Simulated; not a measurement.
# Pt (Fm-3m): ballistic conductance, part 2 of 3

Aim: how many channels does Pt (Fm-3m) offer at the Fermi level, and how does that depend on direction?

unnamed code; plane-wave DFT, PBE, PAW files; ballistic transport by layer matching (Landauer), zero bias.

So far, lead conductance per cell (G₀): step 3 (current along the normal of (100)) 2.11.

### 5. Current along the normal of (111)

The cell is set up so that its first two vectors span the (111) plane. A perfect crystal passes every channel, so the count of right-moving states at the Fermi level is the result.

System of this step: Pt. The structure is cubic, space group Fm-3m (No. 225). Conventional cell: a = 3.922 Å, b = 3.922 Å, c = 3.922 Å, α = 90.00°, β = 90.00°, γ = 90.00°. Pt has 12 Pt at 2.77 Å nearest. built on the (1 1 1) plane.

File input.yaml:

```yaml
crystal:
  lattice:
    - [2.7731313745, 0.0, 0.0]
    - [-1.3865656872, 2.4016022183, 0.0]
    - [0.0, 0.0, 6.7927568571]
  atoms:
    - { symbol: Pt, position: [0.0, 0.0, 0.0] }
    - { symbol: Pt, position: [0.3333333333, 0.6666666667, 0.3333333333] }
    - { symbol: Pt, position: [0.6666666667, 0.3333333333, 0.6666666667] }
hamiltonian:
  xc: pbe
scf:
  occupations: { method: fermi_dirac, width: 0.05 }
kpoints:
  mp_grid: { grid: [16, 16, 6] }
output:
  transmission:
    leads: [[0, 0]]
    kmesh: [34, 34]
    e_range: [-0.27, 0.27]
    de: 0.036
```

Command:

```
$ dft run input.yaml --threads 4 --pin off --max-ram 14336MiB --backend cpu --events-out ev --progress --plain --runs-dir out
```

Numbers of over 12 decimals in the logs are rounded to 6 here.

Log:

```text
[...]
Crystal: 3 atoms, lattice volume = 45.239 Å³
Basis set: ecut = 420 eV, 863 PW (Γ)
Bands: 33, of which v1, the nominal top of the filled ones, is band 27 counted from 1 (26 counted from 0)
Symmetry: 36 space group operations
[...]
k-points: 162 of 1536
[...]
SCF iter   1: F=—  HF=-37569.009302 eV  |F-HF|=—  |Δ(HF+E_count)|=         —  Δρ=3.36e-3  dr2=9.08e-4  ethr=1.77e-3  ⟨swp⟩=5.8  Hψ=19078  notcnv=0  defer=7
[...]
SCF iter   6: F=-37569.013319 eV  HF=-37569.013319 eV  |F-HF|=2.40e-10  |Δ(HF+E_count)|=   2.17e-9  Δρ=2.28e-6  dr2=1.69e-9  ethr=4.77e-11  ⟨swp⟩=2.3  Hψ=14611  notcnv=0
SCF 1 converged in 6 iterations: F = -37569.013319 eV  dr2 = 1.69e-9
[...]
transmission: 144 of 1368 steps passed
transmission: 276 of 1368 steps passed
[...]
transmission: 1368 of 1368 steps passed
SCF converged after 6 iterations
Free energy (F): -37569.013319 eV
[...]
Internal energy: -37568.964312 eV  (E = F + TS)
E sigma→0 (E₀):  -37568.988815 eV
Entropy (-TS):   -0.049007 eV (-16.336 meV/atom)
Fermi energy:    23.394397 eV
[...]
--- Band table (eV; the first three rows and the last of 162) ---
  k-point 0: bands = [... 23 lower, 20.1107, 21.7627, 21.7627, 22.5712, 22.5712, 22.5712, 22.5712, 33.7308, ... 2 higher]
  k-point 1: bands = [... 23 lower, 21.2006, 21.7343, 21.7343, 22.1281, 22.1281, 23.0068, 23.0068, 31.7040, ... 2 higher]
  k-point 2: bands = [... 23 lower, 21.6737, 21.6737, 21.7961, 21.7961, 22.3524, 23.3252, 23.3252, 29.9996, ... 2 higher]
  k-point 161: bands = [... 23 lower, 21.4159, 23.2165, 23.2165, 23.4355, 28.2869, 28.2869, 29.2564, 29.7771, ... 2 higher]
--- Transmission ---
  basis      : 61 plane waves across, 12 finite elements along
  points     : 114, standing for a mesh of 34 x 34
[...]
crystal 0  : Pt3, at the sites [0, 0], period 6.7928 Å: whole cells are its period
[...]
filled         : 3.2 meV under the level at which it is neutral
    channels       : 1.800173e0 a spin
[...]
slowest decay  : 0.1139 /Å at (0.3529, 0.2941)
```

It took 1.8 min on 4 threads of Arm Neoverse N1, shared host; peak memory 0.43 GiB.

This step gave:

* free energy: -37569.0133 eV
* energy at zero smearing: -37568.9888 eV
* Fermi energy: 23.39 eV
* cell area: 6.660 Å²
* estimated errors of the lead's conductance: 0, 3.1, 0.5 % (band edges, k-mesh, distance from neutral)
* lead conductance per cell: 1.813 G₀

Per spin. The open channels, zone mean, lead by energy, zero at the Fermi level:

| energy (eV) | open channels, zone mean, lead |
| --- | --- |
| -0.270 | 1.94 |
| -0.234 | 1.96 |
| -0.198 | 1.99 |
| -0.162 | 2.01 |
| -0.126 | 2 |
| -0.090 | 2.01 |
| -0.054 | 1.96 |
| -0.018 | 1.88 |
| 0.018 | 1.80 |
| 0.054 | 1.64 |
| 0.090 | 1.50 |
| 0.126 | 1.37 |
| 0.162 | 1.28 |
| 0.198 | 1.21 |
| 0.234 | 1.15 |
| 0.270 | 1.07 |

Open channels over k1 and k2. At -0.0180 eV from the Fermi level (the log's summary may quote the solved energy on the other side of it).

Values, 12 rows by 16 columns, each cell a mean:
```
2.21 2.39 2.01 2.00 2.19 2.11 2.00 2.14 2.47 2.00 1.58 1.51 2.35 1.89 1.39 1.82
1.98 2.08 2.17 2.35 2.20 1.78 2.17 2.21 2.04 2.10 1.90 1.52 1.60 0.63 1.55 1.62
1.93 2.19 2.35 2.00 1.86 1.18 1.05 1.95 2.01 2.26 2.21 2.04 2.26 1.37 1.52 2.48
1.95 2.50 1.82 1.26 1.83 1.94 1.15 1.72 2.00 1.52 1.38 2.39 2.07 1.88 1.29 1.56
2.00 2.12 2.14 1.16 1.13 1.37 1.85 1.88 1.96 1.12 1.04 1.34 2.33 2.11 1.88 1.88
2.17 2.36 2.10 2.00 2.00 1.76 1.97 2.00 2.00 1.83 1.90 2.00 2.00 2.24 2.04 2.35
2.02 2.10 2.10 2.24 1.91 1.71 1.39 1.82 2.00 2.00 1.58 1.60 1.71 1.95 2.45 2.02
1.97 1.45 1.92 2.11 2.09 1.08 1.00 1.75 1.97 1.45 1.82 1.51 1.06 1.17 2.40 2.00
2.07 1.60 1.67 2.12 2.28 2.21 1.65 1.97 1.99 1.36 1.37 1.95 1.81 1.53 2.56 2.19
2.11 1.92 0.75 1.38 2.09 1.98 2.23 2.24 2.00 1.65 1.04 1.32 2.00 2.00 2.46 2.01
1.94 1.20 1.46 1.25 1.72 1.32 1.95 1.97 2.23 2.47 2.20 2.38 2.37 2.35 2.26 1.92
2.00 1.83 1.76 2.29 2.07 1.71 1.97 2.14 2.29 1.88 2.00 2.12 1.99 2.00 1.86 2.44
```
Columns: k1 (b1) from -0.5 to 0.471; rows upwards: k2 (b2) from -0.5 to 0.471.

K parallel (0, 0); listed up to 1.5 Å⁻¹. Table of Im kz of the slowest decaying states by energy, zero at the Fermi level:

| energy (eV) | decay 1 (Å⁻¹) | decay 2 (Å⁻¹) | decay 3 (Å⁻¹) | decay 4 (Å⁻¹) |
| --- | --- | --- | --- | --- |
| -0.270 | 0.0861 | 0.691 | 0.763 | - |
| -0.234 | 0.0928 | 0.696 | 0.764 | - |
| -0.198 | 0.0990 | 0.702 | 0.766 | - |
| -0.162 | 0.105 | 0.707 | 0.767 | - |
| -0.126 | 0.110 | 0.712 | 0.769 | - |
| -0.090 | 0.115 | 0.717 | 0.770 | - |
| -0.054 | 0.120 | 0.722 | 0.772 | - |
| -0.018 | 0.124 | 0.727 | 0.773 | - |
| 0.018 | 0.128 | 0.732 | 0.775 | - |
| 0.054 | 0.0357 | 0.132 | 0.736 | 0.776 |
| 0.090 | 0.0913 | 0.136 | 0.741 | 0.777 |
| 0.126 | 0.124 | 0.140 | 0.745 | 0.779 |
| 0.162 | 0.143 | 0.149 | 0.750 | 0.780 |
| 0.198 | 0.147 | 0.170 | 0.754 | 0.781 |
| 0.234 | 0.150 | 0.189 | 0.758 | 0.782 |
| 0.270 | 0.153 | 0.205 | 0.762 | 0.784 |

The ballistic conductance of the lead is 2.1e15 S/m², 0.085 % over the 2.1e15 S/m² of the last finished run, within the error estimates, leads' steps apart, of 2.7 and 3.1 %.

### 6. Figures of merit

This step: plane-wave DFT, PBE, PAW files; ballistic transport by layer matching (Landauer), zero bias; Drude sums at 300 K from the states by energy.

This step gave:

```
neutral level                                   : -0.009267 eV from the run's Fermi level
DOS at the Fermi level                          : 2.009 states/eV a cell
DOS at the Fermi level per atom                 : 2.009 states/eV an atom
plasma energies                                 : 8.857, 8.857, 8.857 eV
r.m.s. Fermi speed                              : 474702 m/s
resistivity × relaxation time, principal values : 6.24e-22, 6.24e-22, 6.24e-22 Ω m s
resistivity × relaxation time                   : 6.24e-22 Ω m s
```

Conductivity over relaxation time, 300 K, Cartesian axes of the cell (S/(m s)):

```
1603100000000000131072                      0                      0
                     0 1603100000000000131072                      0
                     0                      0 1603100000000000131072
```

Table of density of states, thermal kernel of 300 K by energy, zero at the neutral level; read off at these points:

energy (eV), density of states, thermal kernel of 300 K (states/eV a cell) and a bar from the least value:
```
    -1.50       1.21 ################
    -1.40       1.16 ###############
    -1.30       1.12 ##############
    -1.20       1.10 ##############
    -1.10       1.09 ##############
    -1.00       1.09 ##############
    -0.90       1.09 ##############
    -0.80       1.11 ##############
    -0.65       1.16 ###############
    -0.55       1.21 ################
    -0.45       1.29 #################
    -0.35       1.42 ####################
    -0.25       1.68 ########################
    -0.15       1.99 #############################
    -0.05       2.04 ##############################
     0.00       2.01 #############################
     0.05       1.87 ###########################
     0.15       1.43 ####################
     0.25       1.10 ##############
     0.35       0.88 ##########
     0.45       0.73 ########
     0.55       0.34 #
     0.65       0.28 
     0.80       0.27 
     0.90       0.27 
     1.00       0.27 
     1.10       0.27 
     1.20       0.27 
     1.30       0.27 
     1.40       0.27 
     1.50       0.27
```

Table of squared plasma energy, xx = yy = zz by chemical potential, zero at the neutral level:

chemical potential (eV), squared plasma energy, xx = yy = zz (eV²) and a bar from the least value:
```
    -1.50       92.5 ############################
    -1.40       92.2 ############################
    -1.35       92.1 ###########################
    -1.25       92.0 ###########################
    -1.20       92.0 ###########################
    -1.10       92.2 ############################
    -1.00       92.5 ############################
    -0.95       92.7 ############################
    -0.85       93.1 ############################
    -0.75       93.6 #############################
    -0.70       93.9 #############################
    -0.60       94.3 ##############################
    -0.55       94.5 ##############################
    -0.45       94.9 ##############################
    -0.35       94.9 ##############################
    -0.30       94.6 ##############################
    -0.20       92.5 ############################
    -0.10       86.3 ######################
    -0.05       82.5 ###################
     0.00       78.4 ###############
     0.05       74.2 ###########
     0.10       70.6 ########
     0.20       65.8 ####
     0.30       63.8 ##
     0.35       63.2 #
     0.45       61.6 
     0.55       61.7 
     0.60       62.8 #
     0.70       65.3 ###
     0.75       66.5 ####
     0.85       68.8 ######
     0.95       71.1 #########
     1.00       72.2 #########
     1.10       74.2 ###########
     1.20       76.3 #############
     1.25       77.2 ##############
     1.35       79.1 ################
     1.40       80.0 #################
     1.50       81.8 ##################
```

The last column is rho x lambda for a spherical Fermi surface alone. Sharvin, by row:

| run | G per area (S/m²) | 0.75 / (G per area) (Ω m²) |
| --- | --- | --- |
| hkl100 | 2.13e15 | 3.53e-16 |
| hkl110 | 2.11e15 | 3.56e-16 |
| hkl111 | 2.11e15 | 3.56e-16 |

### 7. Transmission mesh of span 20 Å

This rung of the mesh ladder takes 10×10 points.

This step: plane-wave DFT, PBE, PAW files; ballistic transport by layer matching (Landauer), zero bias.

input.yaml, as its differences from that of step 5:

```diff
@@ -18,3 +18,3 @@
     leads: [[0, 0]]
-    kmesh: [34, 34]
+    kmesh: [10, 10]
     e_range: [-0.27, 0.27]
```

Log:

```text
[...]
Crystal: 3 atoms, lattice volume = 45.239 Å³
Basis set: ecut = 420 eV, 863 PW (Γ)
Bands: 33, of which v1, the nominal top of the filled ones, is band 27 counted from 1 (26 counted from 0)
Symmetry: 36 space group operations
[...]
k-points: 162 of 1536
[...]
SCF iter   1: F=—  HF=-37569.009302 eV  |F-HF|=—  |Δ(HF+E_count)|=         —  Δρ=3.36e-3  dr2=9.08e-4  ethr=1.77e-3  ⟨swp⟩=5.8  Hψ=19078  notcnv=0  defer=7
[...]
SCF iter   6: F=-37569.013319 eV  HF=-37569.013319 eV  |F-HF|=2.40e-10  |Δ(HF+E_count)|=   2.17e-9  Δρ=2.28e-6  dr2=1.69e-9  ethr=4.77e-11  ⟨swp⟩=2.3  Hψ=14611  notcnv=0
SCF 1 converged in 6 iterations: F = -37569.013319 eV  dr2 = 1.69e-9
[...]
transmission: 24 of 168 steps passed
transmission: 36 of 168 steps passed
[...]
transmission: 168 of 168 steps passed
SCF converged after 6 iterations
Free energy (F): -37569.013319 eV
[...]
Internal energy: -37568.964312 eV  (E = F + TS)
E sigma→0 (E₀):  -37568.988815 eV
Entropy (-TS):   -0.049007 eV (-16.336 meV/atom)
Fermi energy:    23.394397 eV
[...]
--- Band table (eV; the first three rows and the last of 162) ---
  k-point 0: bands = [... 23 lower, 20.1107, 21.7627, 21.7627, 22.5712, 22.5712, 22.5712, 22.5712, 33.7308, ... 2 higher]
  k-point 1: bands = [... 23 lower, 21.2006, 21.7343, 21.7343, 22.1281, 22.1281, 23.0068, 23.0068, 31.7040, ... 2 higher]
  k-point 2: bands = [... 23 lower, 21.6737, 21.6737, 21.7961, 21.7961, 22.3524, 23.3252, 23.3252, 29.9996, ... 2 higher]
  k-point 161: bands = [... 23 lower, 21.4159, 23.2165, 23.2165, 23.4355, 28.2869, 28.2869, 29.2564, 29.7771, ... 2 higher]
--- Transmission ---
  basis      : 61 plane waves across, 12 finite elements along
  points     : 14, standing for a mesh of 10 x 10
[...]
crystal 0  : Pt3, at the sites [0, 0], period 6.7928 Å: whole cells are its period
[...]
filled         : 20.4 meV under the level at which it is neutral
    channels       : 1.670000e0 a spin
[...]
```

It took 16 s on 4 threads; peak memory 0.44 GiB.

The run finished with changed settings (output.transmission.kmesh = [10, 10]); it serves as a test.

### 8. Transmission mesh of span 40 Å

This rung of the mesh ladder takes 18×18 points.

input.yaml, as its differences from that of step 7:

```diff
@@ -18,3 +18,3 @@
     leads: [[0, 0]]
-    kmesh: [10, 10]
+    kmesh: [18, 18]
     e_range: [-0.27, 0.27]
```

Log:

```text
[...]
Crystal: 3 atoms, lattice volume = 45.239 Å³
Basis set: ecut = 420 eV, 863 PW (Γ)
Bands: 33, of which v1, the nominal top of the filled ones, is band 27 counted from 1 (26 counted from 0)
Symmetry: 36 space group operations
[...]
k-points: 162 of 1536
[...]
SCF iter   1: F=—  HF=-37569.009302 eV  |F-HF|=—  |Δ(HF+E_count)|=         —  Δρ=3.36e-3  dr2=9.08e-4  ethr=1.77e-3  ⟨swp⟩=5.8  Hψ=19078  notcnv=0  defer=7
[...]
SCF iter   6: F=-37569.013319 eV  HF=-37569.013319 eV  |F-HF|=2.40e-10  |Δ(HF+E_count)|=   2.17e-9  Δρ=2.28e-6  dr2=1.69e-9  ethr=4.77e-11  ⟨swp⟩=2.3  Hψ=14611  notcnv=0
SCF 1 converged in 6 iterations: F = -37569.013319 eV  dr2 = 1.69e-9
[...]
transmission: 48 of 444 steps passed
transmission: 96 of 444 steps passed
[...]
transmission: 444 of 444 steps passed
SCF converged after 6 iterations
Free energy (F): -37569.013319 eV
[...]
Internal energy: -37568.964312 eV  (E = F + TS)
E sigma→0 (E₀):  -37568.988815 eV
Entropy (-TS):   -0.049007 eV (-16.336 meV/atom)
Fermi energy:    23.394397 eV
[...]
--- Band table (eV; the first three rows and the last of 162) ---
  k-point 0: bands = [... 23 lower, 20.1107, 21.7627, 21.7627, 22.5712, 22.5712, 22.5712, 22.5712, 33.7308, ... 2 higher]
  k-point 1: bands = [... 23 lower, 21.2006, 21.7343, 21.7343, 22.1281, 22.1281, 23.0068, 23.0068, 31.7040, ... 2 higher]
  k-point 2: bands = [... 23 lower, 21.6737, 21.6737, 21.7961, 21.7961, 22.3524, 23.3252, 23.3252, 29.9996, ... 2 higher]
  k-point 161: bands = [... 23 lower, 21.4159, 23.2165, 23.2165, 23.4355, 28.2869, 28.2869, 29.2564, 29.7771, ... 2 higher]
--- Transmission ---
  basis      : 61 plane waves across, 12 finite elements along
  points     : 37, standing for a mesh of 18 x 18
[...]
crystal 0  : Pt3, at the sites [0, 0], period 6.7928 Å: whole cells are its period
[...]
filled         : 8.2 meV under the level at which it is neutral
    channels       : 1.793210e0 a spin
[...]
slowest decay  : 0.1718 /Å at (0.3333, 0.3333)
```

Wall time 38 s (4 threads); peak memory 0.44 GiB.

The run finished with changed settings (output.transmission.kmesh = [18, 18]); it serves as a test.

(Continued in part 3 of 3.)

[Logs are printed without paths, hosts, clocks, repeated set-up lines and the standing remarks that a program may print on its own settings, such as how far it seeks lower states.]

[Hosts, paths, dates, database ids (printed as entryN), source tags and the programs' standing remarks are cut or masked in the printed files.]
